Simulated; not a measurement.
# HgIBr (model structure): what the settings do to the optical spectrum

Settings are changed, step by step, from a base run on HgIBr (model structure). The structure is a model built here, which may or may not match a known phase.

Method: DFT, PBE, plane-wave PAW, default files, scalar-relativistic, independent-particle optical response without local fields.

### 1. The structure

The cell holds 3 atoms: 1 Hg, 1 I and 1 Br. Its edges and angles: a = 4.063 Å, b = 4.063 Å, c = 30.143 Å, α = 90.0°, β = 90.0°, γ = 60.0°. All Cd replaced by Hg in a single layer of CdIBr. Vacuum lies along c. The height across the vacuum is the one that the program set for its solve, not the one typed.

### 2. Relaxation

The structure was built or cut out here, so it is relaxed before any spectrum is computed.

This step: DFT, PBE, plane-wave PAW, default files, scalar-relativistic, relaxation.

input.yaml reads:

```yaml
crystal:
  lattice:
    - [4.06325299, 0.0, 0.0]
    - [2.03162649, 3.51888031, 0.0]
    - [0.0, 0.0, 19.25888555]
  atoms:
    - { symbol: Hg, position: [0.66666667, 0.66666667, 0.49405266] }
    - { symbol: I, position: [0.33333333, 0.33333333, 0.58233993] }
    - { symbol: Br, position: [0.0, 0.0, 0.41766007] }
  periodic: [true, true, false]
kpoints:
  mp_grid: { grid: [8, 8, 1] }
scf:
  occupations: { method: fermi_dirac, width: 0.05 }
hamiltonian:
  xc: pbe
  pseudopotentials: { kind: paw }
output:
  forces: true
  stress: true
relax:
  f_tol: 0.02
  max_steps: 50
  cell: {}
```

Launch:

```
$ dft run input.yaml --threads 4 --pin off --max-ram 8192MiB --backend cpu --events-out ev --progress --plain --runs-dir out
```

Numbers of over 12 decimals in the logs are rounded to 6 here.

Log:

```text
[...]
F+E_penalty+E_count = -24110.50246828 eV   max|allowed force component| = 3.738e-3 eV/Å   (the final SCF, on the basis selected at the relaxed cell)
  cell:  # Å, volume = 475.9608 Å³
    - [4.269985, 3.03362446508243e-9, 0]
    - [2.134992, 3.697915, 0]
    - [0, 0, 30.143101]
  atoms:
    - { symbol: Hg, position: [0.666667, 0.666667, 0.315735] }
    - { symbol: I, position: [0.333333, 0.333333, 0.374260] }
    - { symbol: Br, position: [0, -1.2473003674269994e-18, 0.264578] }
[key lines of the parts left out:]
SCF converged after 9 iterations
Free energy (F): -24110.502468 eV
Fermi energy:    -5.586884 eV
P = ½ c Tr σ = -0.0027 N/m
```

It took 15 s on 4 threads of Intel Xeon Platinum 8375C at 2.90GHz (Ice Lake), shared host; peak memory 0.84 GiB.

With the open boundary the program solves in a cell lengthened to 30.1 Å along the normal; volumes below are of that cell.

Step by step:

```
step  energy less that of the first step (eV)  largest force component (eV/Å)  volume (Å³)
   1                                   0.0000                          0.9789       430.99
   2                                  -0.1790                          0.2387       442.42
   3                                  -0.1956                          0.0418       444.73
   4                                  -0.2213                          0.0339       459.48
   5                                  -0.2304                          0.0146       474.39
   6                                  -0.2305                          0.0039       475.96
  7*                                  -0.2316                          0.0037       475.96
```

Relaxation steps marked * repeat the geometry before them on a plane-wave basis chosen anew for their cell, so energy and pressure can jump there.

Forces are held to the 6 operations that the run works with; a distortion that breaks them can't arise in this run.

```csv
cell as run,before,after,change
a (Å),4.063,4.270,+5.1 %
b (Å),4.063,4.270,+5.1 %
```

The atoms that moved most (Å, along periodic axes as changes of fractional coordinates times the final cell, across vacuum about the mean position):

| atom | dx | dy | dz | length |
| --- | --- | --- | --- | --- |
| Br3 | 0.000 | 0.000 | -0.068 | 0.068 |
| I2 | 0.000 | 0.000 | 0.066 | 0.066 |

Final coordinates:

```cif
data_structure
_symmetry_space_group_name_H-M 'P 1'
_symmetry_Int_Tables_number 1
_cell_length_a 4.2700
_cell_length_b 4.2700
_cell_length_c 30.1431
_cell_angle_alpha 90.000
_cell_angle_beta 90.000
_cell_angle_gamma 60.000
_cell_volume 475.96
loop_
_atom_site_label
_atom_site_type_symbol
_atom_site_fract_x
_atom_site_fract_y
_atom_site_fract_z
_atom_site_occupancy
Hg1 Hg 0.66667 0.66667 0.31574 1
I2 I 0.33333 0.33333 0.37426 1
Br3 Br 0.00000 0.00000 0.26458 1
```

The relaxation ends with a largest force component of 0.0037 eV/Å.

### 3. Spectrum

With the density converged, the vertical transitions are summed over the zone.

This step: DFT, PBE, plane-wave PAW, default files, scalar-relativistic, independent-particle optical response without local fields.

input.yaml reads:

```yaml
crystal:
  lattice:
    - [4.2699847239, 3.0e-09, 0.0]
    - [2.1349923593, 3.6979152462, 0.0]
    - [0.0, 0.0, 30.1431011523]
  atoms:
    - { symbol: Hg, position: [0.6666666667, 0.6666666667, 0.3157353287] }
    - { symbol: I, position: [0.3333333333, 0.3333333333, 0.3742598922] }
    - { symbol: Br, position: [0.0, 0.0, 0.2645777357] }
  periodic: [true, true, false]
kpoints:
  mp_grid: { grid: [7, 7, 1] }
scf:
  occupations: { method: fixed }
hamiltonian:
  xc: pbe
  pseudopotentials: { kind: paw }
output:
  optics:
    e_range: [0, 20]
    de: 0.05
    sigma: 0.1
    nscf_kmesh: { grid: [15, 15, 1] }
    bands: { spectra_wanted_up_to: 20 }
```

Log:

```text
[...]
Crystal: 3 atoms, lattice volume = 475.961 Å³
Basis set: ecut = 420 eV, 9251 PW (Γ)
Bands: 27, of which v1, the nominal top of the filled ones, is band 22 counted from 1 (21 counted from 0)
[...]
k-points: 8 of 49 (time reversal used)
[...]
SCF 1 converged in 11 iterations: F = -24110.502322 eV  dr2 = 9.59e-12
[...]
SCF converged after 11 iterations
Free energy (F): -24110.502322 eV
[...]
Fermi energy:    -6.412112 eV
[...]
(head of the table of spectra)
# eps_inf(xx yy zz) = 2.273793 2.273793 2.042093
# eps_inf_bands = all
# eps_inf_summed_bands(xx yy zz) = 2.258626 2.258626 2.026815
# eps_inf_completed(xx yy zz) = 2.273793 2.273793 2.042093
# k_sum = mesh_cells
# eps2_relative_error = 0.0008
# eps_inf_relative_error = 0.0041
# f_sum_n_eff(xx yy zz) = 29.443445 29.443445 29.383057 of n_electrons = 44.000000
# f_sum_n_eff_momentum_only(xx yy zz) = 19.325522 19.325522 19.340795
# n_bands = 145
# n_bands_set_by = photon_energy
# valid_up_to_ev = 28.037547
# evaluated_top_ev = 144.000000
# all_electron_strengths = true
# band_completion = completed
# lanczos_steps = 5
# wanted_up_to_ev = 20.000000
# change_inside_cells = 0.0001 (estimated)
```

It took 87 s on 4 threads; peak memory 2.1 GiB.

Read-outs, printed or worked out from the files:

```
static polarisability along x                         : 3.055 Å
onset (0.5 % absorbance, or the direct gap if higher) : 1.727 eV
strongest absorbance peak                             : 3.439 eV
peak absorbance                                       : 18.35 %
least direct gap on the mesh                          : 1.663 eV
bands summed                                          : 145
spectra valid up to                                   : 28.04 eV
program's estimate of the k-sum error in Im epsilon   : 0.08 %
electrons in the f-sum                                : 29.44
```

The absorbance of the free sheet, E ∥ x or y has structure finer than the step of the table below, so its rows give means over 0.5 eV, whole bins alone (the curve runs from 0 to 20 eV). Peaks (eV: height): 3.45: 18.3, 4.55: 8.94, 5.45: 16.2, 7.20: 12.8, 7.55: 12.4, 9.30: 12.7, 10.85: 9.45.

Table of absorbance of the free sheet, E ∥ x or y by photon energy; means over each step:

photon energy (eV), absorbance of the free sheet, E ∥ x or y (%) and a bar:
```
      1.0        0.0 
      1.5        0.1 
      2.0        1.3 ###
      2.5        2.4 ######
      3.0        3.8 #########
      3.5       12.9 ##############################
      4.0        7.3 #################
      4.5        6.8 ################
      5.0        3.2 #######
      5.5       12.2 ############################
      6.0        7.2 #################
      6.5        8.2 ###################
      7.0       11.5 ###########################
      7.5       10.8 #########################
      8.0        8.5 ####################
      8.5        5.9 ##############
      9.0        9.0 #####################
      9.5       10.1 ########################
     10.0        7.6 ##################
     10.5        6.8 ################
     11.0        7.9 ##################
     11.5        5.6 #############
     12.0        5.9 ##############
     12.5        6.8 ################
     13.0        5.9 ##############
     13.5        5.7 #############
     14.0        4.6 ###########
     14.5        4.0 #########
     15.0        3.3 ########
     15.5        3.9 #########
     16.0        3.9 #########
     16.5        3.8 #########
     17.0        4.2 ##########
     17.5        4.5 ###########
     18.0        4.1 #########
     18.5        3.8 #########
     19.0        3.7 ########
     19.5        3.1 #######
```

### 4. Settings drawn wide

A setting or two is moved away from the usual value to see whether the spectrum cares.

input.yaml, as its differences from that of step 3:

```diff
@@ -11,3 +11,3 @@
 kpoints:
-  mp_grid: { grid: [7, 7, 1] }
+  mp_grid: { grid: [4, 4, 1] }
 scf:
@@ -24 +24,3 @@
     bands: { spectra_wanted_up_to: 20 }
+basis:
+  ecutrho_ratio: 9
```

Log:

```text
[...]
Crystal: 3 atoms, lattice volume = 475.961 Å³
Basis set: ecut = 420 eV, 9251 PW (Γ)
Bands: 27, of which v1, the nominal top of the filled ones, is band 22 counted from 1 (21 counted from 0)
Symmetry: 6 space group operations
[...]
k-points: 4 of 16 (time reversal used)
[...]
SCF iter   1: F=—  HF=-24110.484790 eV  |F-HF|=—  |Δ(HF+E_count)|=         —  Δρ=8.61e-4  dr2=3.21e-2  ethr=1.77e-3  ⟨swp⟩=9.5  Hψ=594  notcnv=0  defer=13
[...]
SCF iter  11: F=-24110.484995 eV  HF=-24110.484995 eV  |F-HF|=4.73e-11  |Δ(HF+E_count)|=  1.09e-10  Δρ=1.75e-8  dr2=2.92e-12  ethr=1.00e-12  ⟨swp⟩=23.8  Hψ=790  notcnv=0
SCF 1 converged in 11 iterations: F = -24110.484995 eV  dr2 = 2.92e-12
[...]
NSCF: frozen V_eff on 27 k-points
[...]
output.optics: what the bands over the 145 summed would add to eps1, eps2 and the energy-loss function is held between a lower and an upper bound (5 Lanczos steps). eps1, eps2 and their loss function (loss_summed_bands) are given on every row as the summed bands alone make them. Along an axis, on a row where the two bounds hold the loss function to about 1 % of the greater of itself and 0.5 % of |1/eps|, its cell (loss_completed) is given, with the completed eps1 and eps2 that it is formed of (a cell that is left empty reads nan in the table and null in the record). The two bounds hold it so along every axis on all 401 rows up to 20.000 eV. [rest of the remark cut]
SCF converged after 11 iterations
Free energy (F): -24110.484995 eV
[...]
Internal energy: -24110.484995 eV  (E = F + TS)
E sigma→0 (E₀):  -24110.484995 eV
Fermi energy:    -6.398290 eV
[...]
--- Band table (eV) ---
  k-point 0: bands = [... 18 lower, -7.3769, -7.3769, -6.3983, -6.3983, -4.7433, -1.8583 (-1.8583°), -0.6110 (-0.6170°), -0.1124, ... 1 higher]
  k-point 1: bands = [... 18 lower, -7.7205, -7.6693, -7.1404, -6.5675, -4.2759, -1.2518 (-1.2518°), -0.1829 (-0.1839°), 0.2871, ... 1 higher]
  k-point 2: bands = [... 18 lower, -8.1020, -8.0656, -6.8796, -6.6582, -4.7548, -1.2010, 0.3311, 0.7624, ... 1 higher]
  k-point 3: bands = [... 18 lower, -8.5679, -8.0105, -7.1701, -6.8455, -4.2735, -0.2871, -0.0325 (-0.0325°), 0.7870, ... 1 higher]
  ° read free of the cell's end (the report's vacuum.weakly_bound_levels)
```

The job ended after 88 s (4 threads; peak memory 2.3 GiB; 5.5 min of CPU time).

The run finished with changed settings (basis.ecutrho_ratio = 9 and kpoints.mp_grid.grid = [4, 4, 1]); it serves as a test.

The static polarisability stays at 3.06 Å, the least direct gap stays at 1.66 eV, the onset goes from 1.73 to 1.72 eV and the strongest peak stays at 3.44 eV, at about the same cost.

The absorbance of the free sheet has structure finer than the step of the table below, so its rows give means over 0.5 eV, whole bins alone (the curve runs from 0 to 20 eV). Peaks (eV: height): sound run 3.45: 18.3, 4.55: 8.94, 5.45: 16.2, 7.20: 12.8, 7.55: 12.4, 9.30: 12.7, 10.85: 9.45; this run 3.45: 18.2, 4.55: 8.98, 5.45: 16.2, 7.20: 12.8, 7.55: 12.4, 9.30: 12.6, 10.85: 9.44.

The runs together. Table of absorbance of the free sheet by photon energy; means over each step:

```csv
photon energy (eV),sound run (%),this run (%)
1.0,0,0
1.5,0.113,0.124
2.0,1.26,1.29
2.5,2.41,2.42
3.0,3.79,3.78
3.5,12.9,12.9
4.0,7.32,7.31
4.5,6.77,6.79
5.0,3.20,3.26
5.5,12.2,12.2
6.0,7.23,7.21
6.5,8.22,8.26
7.0,11.5,11.5
7.5,10.8,10.8
8.0,8.51,8.48
8.5,5.95,5.96
9.0,8.97,8.96
9.5,10.1,10.1
10.0,7.61,7.58
10.5,6.77,6.78
11.0,7.85,7.84
11.5,5.64,5.64
12.0,5.87,5.87
12.5,6.82,6.81
13.0,5.90,5.93
13.5,5.71,5.71
14.0,4.60,4.58
14.5,4.04,4.04
15.0,3.30,3.30
15.5,3.88,3.88
16.0,3.87,3.87
16.5,3.83,3.83
17.0,4.16,4.16
17.5,4.54,4.53
18.0,4.09,4.09
18.5,3.85,3.84
19.0,3.65,3.66
19.5,3.13,3.13
```

### 5. Biaxial strain, x +6.0 %, y +6.0 %

How does the response follow a deformation of the cell?

input.yaml, as its differences from that of step 4:

```diff
@@ -2,4 +2,4 @@
   lattice:
-    - [4.2699847239, 3.0e-09, 0.0]
-    - [2.1349923593, 3.6979152462, 0.0]
+    - [4.5261838073, 3.2e-09, 0.0]
+    - [2.2630919009, 3.9197901609, 0.0]
     - [0.0, 0.0, 30.1431011523]
@@ -11,3 +11,3 @@
 kpoints:
-  mp_grid: { grid: [4, 4, 1] }
+  mp_grid: { grid: [7, 7, 1] }
 scf:
@@ -22,5 +22,3 @@
     sigma: 0.1
-    nscf_kmesh: { grid: [15, 15, 1] }
+    nscf_kmesh: { grid: [12, 12, 1] }
     bands: { spectra_wanted_up_to: 20 }
-basis:
-  ecutrho_ratio: 9
```

Log:

```text
[...]
Crystal: 3 atoms, lattice volume = 534.790 Å³
Basis set: ecut = 420 eV, 10415 PW (Γ)
Bands: 27, of which v1, the nominal top of the filled ones, is band 22 counted from 1 (21 counted from 0)
[...]
k-points: 8 of 49 (time reversal used)
[...]
SCF 1 converged in 10 iterations: F = -24110.358036 eV  dr2 = 4.53e-12
[...]
SCF converged after 10 iterations
Free energy (F): -24110.358036 eV
[...]
Fermi energy:    -6.781802 eV
[...]
(head of the table of spectra)
# eps_inf(xx yy zz) = 2.347379 2.347379 2.070633
# eps_inf_bands = all
# eps_inf_summed_bands(xx yy zz) = 2.333129 2.333129 2.056324
# eps_inf_completed(xx yy zz) = 2.347379 2.347379 2.070633
# k_sum = mesh_cells
# eps2_relative_error = 0.0010
# eps_inf_relative_error = 0.0039
# f_sum_n_eff(xx yy zz) = 28.894581 28.894581 28.855270 of n_electrons = 44.000000
# f_sum_n_eff_momentum_only(xx yy zz) = 19.154058 19.154058 19.157985
# n_bands = 154
# n_bands_set_by = photon_energy
# valid_up_to_ev = 27.972369
# evaluated_top_ev = 143.300000
# all_electron_strengths = true
# band_completion = completed
# lanczos_steps = 6
# wanted_up_to_ev = 20.000000
# change_inside_cells = 0.0005 (estimated)
```

It took 79 s on 4 threads; peak memory 2.3 GiB; 4.9 min of CPU time.

Numbers from this step:

```
static polarisability along x                         : 3.232 Å
onset (0.5 % absorbance, or the direct gap if higher) : 1.445 eV
strongest absorbance peak                             : 2.964 eV
peak absorbance                                       : 15.20 %
least direct gap on the mesh                          : 1.430 eV
bands summed                                          : 154
spectra valid up to                                   : 27.97 eV
program's estimate of the k-sum error in Im epsilon   : 0.1 %
electrons in the f-sum                                : 28.89
```

The atoms keep their fractional positions in the strained cell; they aren't relaxed.

The absorbance of the free sheet has structure finer than the step of the table below, so its rows give means over 1 eV, whole bins alone (the curve runs from 0 to 20 eV). Peaks (eV: height): base run 3.5: 18.3, 4.5: 8.94, 5.5: 16.2, 7.2: 12.8, 7.5: 12.4, 9.3: 12.7, 10.8: 9.45; biaxial strain, x +6.0 %, y +6.0 % 3.0: 15.1, 3.8: 9.44, 5.5: 14.9, 7.2: 13.3, 9.0: 11.3, 12.1: 7.66, 15.1: 5.10.

The runs together. The absorbance of the free sheet by photon energy; means over each step:

```
photon energy (eV)  base run (%)  biaxial strain, x +6.0 %, y +6.0 % (%)
                 1        1.9e-4                                  0.0655
                 2          1.19                                    2.45
                 3          6.14                                    8.92
                 4          8.40                                    3.07
                 5          6.35                                    4.12
                 6          8.31                                    8.50
                 7          10.6                                    10.2
                 8          8.85                                    5.48
                 9          8.75                                    8.44
                10          7.59                                    6.99
                11          7.05                                    5.25
                12          5.98                                    6.49
                13          6.13                                    5.40
                14          4.79                                    3.65
                15          3.55                                    4.17
                16          3.88                                    4.52
                17          4.15                                    3.75
                18          4.15                                    3.35
                19          3.63                                    2.69
```

The static polarisability goes from 3.06 to 3.23 Å, the least direct gap goes from 1.66 to 1.43 eV, the onset goes from 1.73 to 1.44 eV and the strongest peak goes from 3.44 to 2.96 eV, at about the same cost.

(Part 1 of 2 ends here.)

[Logs are printed without paths, hosts, clocks, repeated set-up lines and the standing remarks that a program may print on its own settings, such as how far it seeks lower states.]

[Hosts, paths, dates, database ids (printed as entryN), source tags and the programs' standing remarks are cut or masked in the printed files.]
